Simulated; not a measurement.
The system is TiO2 (model structure).

The cell holds 3 atoms: 1 Ti and 2 O. Cell: a = 2.989 Å, b = 2.989 Å, c = 16.930 Å, α = 90.0°, β = 90.0°, γ = 120.0°. All S replaced by O in a single layer of TiS2. Vacuum lies along c.

```xyz
3
Lattice="2.9892 0.0000 0.0000 -1.4946 2.5887 0.0000 0.0000 0.0000 16.9300" Properties=species:S:1:pos:R:3
Ti    0.0000    0.0000    8.4650
O     0.0000    1.7258    7.4999
O     1.4946    0.8629    9.4301
```

Computed with an electronic-structure code: DFT, PBEsol, plane-wave PAW, default files, scalar-relativistic, independent-particle optical response without local fields. Settings: response mesh 18×18×1, line width 0.1 eV, cutoff 420 eV, fixed occupations, geometry relaxed. Values taken over the cell's volume include its vacuum. Excitons and phonon-assisted transitions are missing, and so are local fields; PBEsol gaps are as a rule too small, which pulls the onset down and the polarisability up.

What does the calculation give for the Im polarisability per area against photon energy?

Light drives vertical transitions, so the absorption sets in only above the least direct gap, 2.87 eV, apart from the broadening. The most distinct maxima of the Im polarisability per area, E ∥ x or y lie at 3.65, 4.40, 6.10, 7.20 and 8.05 eV, the highest at 4.4 eV. It passes 3 % of its top at 2.8 eV.

The Im polarisability per area, E ∥ x or y has structure finer than the step of the table below, so its rows give means over 0.5 eV, whole bins alone (the curve runs from 0 to 20 eV). Peaks (eV: height): 3.65: 3.32, 4.40: 5.36, 5.50: 2.99, 6.10: 5.16, 7.20: 4.82, 8.05: 3.79, 9.80: 1.44.

Table of Im polarisability per area, E ∥ x or y by photon energy; means over each step:

| photon energy (eV) | Im polarisability per area, E ∥ x or y (Å) |
| --- | --- |
| 2.0 | 0 |
| 2.5 | 0.00656 |
| 3.0 | 1.55 |
| 3.5 | 2.92 |
| 4.0 | 2.41 |
| 4.5 | 4.03 |
| 5.0 | 2.37 |
| 5.5 | 2.15 |
| 6.0 | 3.10 |
| 6.5 | 3.62 |
| 7.0 | 4.30 |
| 7.5 | 2.82 |
| 8.0 | 2.58 |
| 8.5 | 0.846 |
| 9.0 | 0.888 |
| 9.5 | 0.649 |
| 10.0 | 0.762 |
| 10.5 | 0.241 |
| 11.0 | 0.172 |
| 11.5 | 0.149 |
| 12.0 | 0.148 |
| 12.5 | 0.169 |
| 13.0 | 0.214 |
| 13.5 | 0.268 |
| 14.0 | 0.317 |
| 14.5 | 0.369 |
| 15.0 | 0.373 |
| 15.5 | 0.479 |
| 16.0 | 0.479 |
| 16.5 | 0.409 |
| 17.0 | 0.478 |
| 17.5 | 0.485 |
| 18.0 | 0.530 |
| 18.5 | 0.478 |
| 19.0 | 0.506 |
| 19.5 | 0.520 |

Run time: 5.8 s on 4 threads of Intel Xeon 6975P-C (Granite Rapids), shared host (SCF and optical response, PBEsol, TiO2, 3 atoms, k-mesh 10×10×1, cutoff 420 eV, dense mesh 18×18×1).

[Logs are printed without paths, hosts, clocks, repeated set-up lines and the standing remarks that a program may print on its own settings, such as how far it seeks lower states.]

[Hosts, paths, dates, database ids (printed as entryN), source tags and the programs' standing remarks are cut or masked in the printed files.]
